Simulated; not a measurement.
# Optical response of a layer of VSeS (model structure)

A sheet has no bulk dielectric constant, so the results for VSeS (model structure) are given per area. The cell was made here by substitution or stacking, whether or not such a phase is known.

Calculated with an electronic-structure code; DFT, PBE, plane-wave PAW, default files, scalar-relativistic, independent-particle optical response without local fields.

This is a report of a sequence of runs, with most program output left out.

## 1. Set-up

The cell holds 3 atoms: 1 Se, 1 V and 1 S. Its edges and angles: a = 3.300 Å, b = 3.300 Å, c = 29.972 Å, α = 90.0°, β = 90.0°, γ = 120.0°. All Ta replaced by V in a single layer of TaSeS. Vacuum lies along c. The height across the vacuum is the one that the program set for its solve, not the one typed.

## 2. Relaxation

The structure was built or cut out here, so it is relaxed before any spectrum is computed.

This step: DFT, PBE, plane-wave PAW, default files, scalar-relativistic, relaxation.

Input file input.yaml:

```yaml
crystal:
  lattice:
    - [3.30034064, 0.0, 0.0]
    - [-1.65017032, 2.85817884, 0.0]
    - [0.0, 0.0, 19.21013172]
  atoms:
    - { symbol: Se, position: [0.66666667, 0.33333333, 0.58031673] }
    - { symbol: V, position: [0.0, 0.0, 0.49490946], spin: 2.0 }
    - { symbol: S, position: [0.33333333, 0.66666667, 0.41968327] }
  periodic: [true, true, false]
magnetization:
  spin_polarized: true
kpoints:
  mp_grid: { grid: [9, 9, 1] }
scf:
  occupations: { method: fermi_dirac, width: 0.05 }
hamiltonian:
  xc: pbe
  pseudopotentials: { kind: paw }
output:
  forces: true
  stress: true
relax:
  f_tol: 0.02
  max_steps: 50
  cell: {}
```

On the command line:

```bash
$ dft run input.yaml --threads 4 --pin off --max-ram 8192MiB --backend cpu --events-out ev --progress --plain --runs-dir out
```

Elapsed: 30 s, on 4 threads of AMD EPYC 7R43, shared host; peak memory 0.71 GiB; 1.8 min of CPU time.

With the open boundary the program solves in a cell lengthened to 30.0 Å along the normal; volumes below are of that cell.

Step by step:

```tsv
step	energy less that of the first step (eV)	largest force component (eV/Å)	volume (Å³)
1	0.0000	0.6862	282.72
2	-0.0229	0.2338	281.76
3	-0.0264	0.0297	279.06
4	-0.0265	0.0009	278.62
5*	-0.0264	0.0009	278.62
```

Relaxation steps marked * repeat the geometry before them on a plane-wave basis chosen anew for their cell, so energy and pressure can jump there.

The run keeps the 6 symmetry operations that it works with, so distortions that break them were not tested.

```tsv
cell as run	before	after	change
a (Å)	3.300	3.276	-0.7 %
b (Å)	3.300	3.276	-0.7 %
```

The atoms that moved most (Å, along periodic axes as changes of fractional coordinates times the final cell, across vacuum about the mean position):

```tsv
atom	dx	dy	dz	length
S3	0.000	0.000	0.036	0.036
Se1	0.000	0.000	-0.018	0.018
V2	0.000	0.000	-0.018	0.018
```

Final coordinates:

```cif
data_structure
_symmetry_space_group_name_H-M 'P 1'
_symmetry_Int_Tables_number 1
_cell_length_a 3.2763
_cell_length_b 3.2763
_cell_length_c 29.9716
_cell_angle_alpha 90.000
_cell_angle_beta 90.000
_cell_angle_gamma 120.000
_cell_volume 278.62
loop_
_atom_site_label
_atom_site_type_symbol
_atom_site_fract_x
_atom_site_fract_y
_atom_site_fract_z
_atom_site_occupancy
Se1 Se 0.66667 0.33333 0.37134 1
V2 V 0.00000 0.00000 0.31661 1
S3 S 0.33333 0.66667 0.27021 1
```

The relaxation ends with a largest force component of 9.0e-4 eV/Å.

## 3. Ground state and bands

The self-consistent density comes first; it also tells whether there is a gap, which decides the occupations and the need for a Drude term.

This step: DFT, PBE, plane-wave PAW, default files, scalar-relativistic, ground state.

Input file input.yaml:

```yaml
crystal:
  lattice:
    - [3.2762945559, 0.0, 0.0]
    - [-1.6381472779, 2.8373543157, 0.0]
    - [0.0, 0.0, 29.9715798505]
  atoms:
    - { symbol: Se, position: [0.6666666667, 0.3333333333, 0.3713372909] }
    - { symbol: V, position: [0.0, 0.0, 0.3166084129], spin: 2.0 }
    - { symbol: S, position: [0.3333333333, 0.6666666667, 0.2702089139] }
  periodic: [true, true, false]
magnetization:
  spin_polarized: true
kpoints:
  mp_grid: { grid: [9, 9, 1] }
  band_path:
    path:
      - [0.0, 0.0, 0.0]
      - [0.5, 0.0, 0.0]
      - [0.33333333, 0.33333333, 0.0]
      - [0.0, 0.0, 0.0]
    npoints: 20
scf:
  occupations: { method: fermi_dirac, width: 0.05 }
  n_extra_bands: 8
hamiltonian:
  xc: pbe
  pseudopotentials: { kind: paw }
output:
  forces: true
  stress: true
  populations: true
  write_bands: true
  write_density: true
  write_potential: true
  elf: true
  volumetric_format: npy
```

Wall time 18 s (4 threads); peak memory 0.86 GiB; 67 s of CPU time.

This step gave:

```
free energy            : -9285.9155 eV
Fermi energy           : -5.161 eV
magnetization          : 0.7049 μB
absolute magnetization : 0.9155 μB
site moments           : -0.05124, 0.6381, -0.01146 μB
electrons              : 35
symmetry operations    : 6
gap on the path        : 0 eV
```

There are states at the Fermi level within the smearing, so the occupations stay smeared and the carriers get a Drude term.

Both spins together. Electronic bands along the path, in eV, zero at the Fermi level; # counts the bands kept:

```tsv
point	#10	#11	#12	#13	#14	#15	#16	#17
Γ	-0.54	-0.14	0.19	0.19	0.54	0.61	0.61	0.66
halfway	-1.67	-1.25	-0.97	-0.64	-0.02	0.65	0.83	1.25
M	-2.44	-1.16	-1.15	-1.00	-0.41	0.42	0.88	1.17
halfway	-2.64	-2.55	-2.49	-0.15	0.41	0.53	0.73	1.24
K	-2.92	-2.83	-2.79	0.33	0.49	0.50	1.11	1.14
halfway	-2.08	-1.59	-1.52	-0.31	0.38	0.45	0.89	0.93
Γ	-0.54	-0.14	0.19	0.19	0.54	0.61	0.61	0.66
```

Spin density in the ca plane at fractional y = 0.000, with atoms of V within 0.2 Å of it.

Values in e/Å³, 5 rows by 16 columns, each cell a mean:
```
 0.00  0.00  0.00  0.00  0.00  0.00  0.00  0.02  0.24  0.16  0.01  0.00  0.00  0.00  0.00  0.00
 0.00  0.00  0.00  0.00  0.00  0.00  0.00  0.00  0.02  0.02 -0.01  0.00  0.00  0.00  0.00  0.00
 0.00  0.00  0.00  0.00  0.00  0.00  0.00 -0.01  0.01  0.00 -0.01  0.00  0.00  0.00  0.00  0.00
 0.00  0.00  0.00  0.00  0.00  0.00  0.00  0.00  0.05  0.03  0.00  0.00  0.00  0.00  0.00  0.00
 0.00  0.00  0.00  0.00  0.00  0.00  0.00  0.02  0.37  0.25  0.01  0.00  0.00  0.00  0.00  0.00
```
Atoms in or near the plane, at fractional coordinates: V at (0.32, 0.00).

Valence density in the ca plane at fractional y = 0.000, with atoms of V within 0.2 Å of it. It is the smooth field of the valence electrons, not physical close to the nuclei.

Ten steps, logarithmic in the rise over the least value, from '0' (0 e/Å³) to '9' (15 e/Å³), each cell a mean:
```
00000000000000000000125898421100000000000000
00000000000000000001123565322110000000000000
00000000000000000012222222222211000000000000
00000000000000000012332211223321000000000000
00000000000000000012332211223321000000000000
00000000000000000012222222222221000000000000
00000000000000000011222443222210000000000000
00000000000000000001124787421100000000000000
00000000000000000000125898521100000000000000
```
Atoms in or near the plane, at fractional coordinates: V at (0.32, 0.00).

## 4. Spectrum

The spectrum is a sum over vertical transitions between filled and empty bands at the fixed density, so many empty bands are needed.

This step: DFT, PBE, plane-wave PAW, default files, scalar-relativistic, independent-particle optical response without local fields.

input.yaml, the sections that differ from step 3:

```yaml
kpoints:
  mp_grid: { grid: [12, 12, 1] }
scf:
  occupations: { method: fermi_dirac, width: 0.05 }
output:
  optics:
    e_range: [0, 10]
    de: 0.05
    sigma: 0.1
    drude_damping: 0.03
    nscf_kmesh: { grid: [24, 24, 1] }
    bands: { spectra_wanted_up_to: 10 }
# crystal, magnetization, hamiltonian: as in step 3
```

It took 2.6 min on 4 threads; peak memory 3.3 GiB.

This step gave:

| Property | Result |
| --- | --- |
| magnetization | 0.6928 μB |
| absolute magnetization | 0.9024 μB |
| site moments | -0.05139, 0.6265, -0.01084 μB |
| strongest absorbance peak | 3.915 eV |
| peak absorbance | 15.58 % |
| bands summed | 50 |
| spectra valid up to | 14.57 eV |
| program's estimate of the k-sum error in Im epsilon | 0.06 % |
| electrons in the f-sum | 17.39 |

The absorbance of the free sheet, E ∥ x or y has structure finer than the step of the table below, so its rows give means over 0.25 eV, whole bins alone (the curve runs from 0.3 to 10 eV). Peaks (eV: height): 1.200: 12.4, 3.900: 15.6, 8.200: 10.4, 9.500: 13.8.

Table of absorbance of the free sheet, E ∥ x or y by photon energy; means over each step:

photon energy (eV), absorbance of the free sheet, E ∥ x or y (%) and a bar from the least value:
```
     0.50        3.3 
     0.75        7.7 ############
     1.00       11.4 ######################
     1.25       11.4 ######################
     1.50        7.0 ##########
     1.75        5.3 #####
     2.00        6.0 #######
     2.25        6.4 ########
     2.50        7.8 ############
     2.75        8.1 #############
     3.00        7.5 ###########
     3.25        8.4 ##############
     3.50        9.2 ################
     3.75       13.6 ############################
     4.00       14.3 ##############################
     4.25       12.1 ########################
     4.50       12.6 #########################
     4.75       12.1 ########################
     5.00       11.8 #######################
     5.25        9.3 ################
     5.50        8.8 ###############
     5.75        6.4 ########
     6.00        4.6 ###
     6.25        4.8 ####
     6.50        5.7 ######
     6.75        4.4 ###
     7.00        4.2 ##
     7.25        4.3 ###
     7.50        4.4 ###
     7.75        6.1 ########
     8.00        7.3 ###########
     8.25        9.5 #################
     8.50        8.8 ###############
     8.75       11.1 #####################
     9.00       11.4 ######################
     9.25       12.2 ########################
     9.50       13.3 ###########################
     9.75       12.3 ########################
```

The Im polarisability per area, E ∥ x or y by photon energy; read off at these points:

photon energy (eV), Im polarisability per area, E ∥ x or y (Å) and a bar:
```
    0.500       10.6 ##############
    0.750       17.2 #######################
    0.950       22.0 ##############################
    1.000       20.8 ############################
    1.250       17.2 #######################
    1.500        7.7 ##########
    1.750        4.9 ######
    2.000        5.2 ######
    2.250        4.6 #####
    2.500        5.2 ######
    2.750        4.9 ######
    3.000        4.2 #####
    3.250        4.6 #####
    3.500        4.3 #####
    3.750        6.7 ########
    3.900        7.5 #########
    4.000        6.8 ########
    4.250        5.1 ######
    4.500        5.2 ######
    4.750        4.5 #####
    5.000        4.4 #####
    5.250        3.0 ###
    5.500        2.8 ###
    5.750        1.9 #
    6.000        1.3 #
    6.250        1.2 
    6.500        1.5 #
    6.750        1.0 
    7.000        1.0 
    7.250        1.0 
    7.500        0.9 
    7.750        1.4 #
    8.000        1.4 #
    8.250        2.1 ##
    8.500        1.7 #
    8.750        2.3 ##
    9.000        2.2 ##
    9.250        2.3 ##
    9.500        2.7 ##
    9.750        2.2 ##
   10.000        2.2 ##
```

Re polarisability per area, E ∥ x or y against photon energy:

```tsv
photon energy (eV)	Re polarisability per area, E ∥ x or y (Å)
0.5	0.393
1.0	0.411
1.5	-6.17
2.0	-0.459
2.5	1.12
3.0	0.682
3.5	2.15
4.0	-1.21
4.5	-1.20
5.0	-2.46
5.5	-2.12
6.0	-1.46
6.5	-0.905
7.0	-0.353
7.5	0.273
8.0	0.690
8.5	0.670
9.0	0.371
9.5	-0.0769
10.0	-0.0990
```

## 5. Outcome

```json
{
  "gap on the path": "0 eV",
  "strongest absorbance peak": "3.92 eV",
  "peak absorbance": "15.6 %"
}
```

In words: At this level (PBE, independent particles) the VSeS sheet is metallic or nearly so and absorbs 6.2 % of green light at normal incidence. In the base run the highest peak of the absorbance, the carriers’ rise at the lowest energies apart, is 15.6 % of normally incident light, at 3.92 eV (E ∥ x, up to 10 eV). The carriers' damping of 0.03 eV is typed, not computed; it shapes the response at the lowest energies. The magnetic state comes from one start and need not be the lowest. In the base run the cell is 30.0 Å high, and the in-plane polarisability is (ε − 1) times that height over 4π; a run in another cell uses its own height. The Fermi-Dirac width of 0.05 eV acts as an electron temperature of 580 K in the carriers' term.

[Logs are printed without paths, hosts, clocks, repeated set-up lines and the standing remarks that a program may print on its own settings, such as how far it seeks lower states.]

[Hosts, paths, dates, database ids (printed as entryN), source tags and the programs' standing remarks are cut or masked in the printed files.]
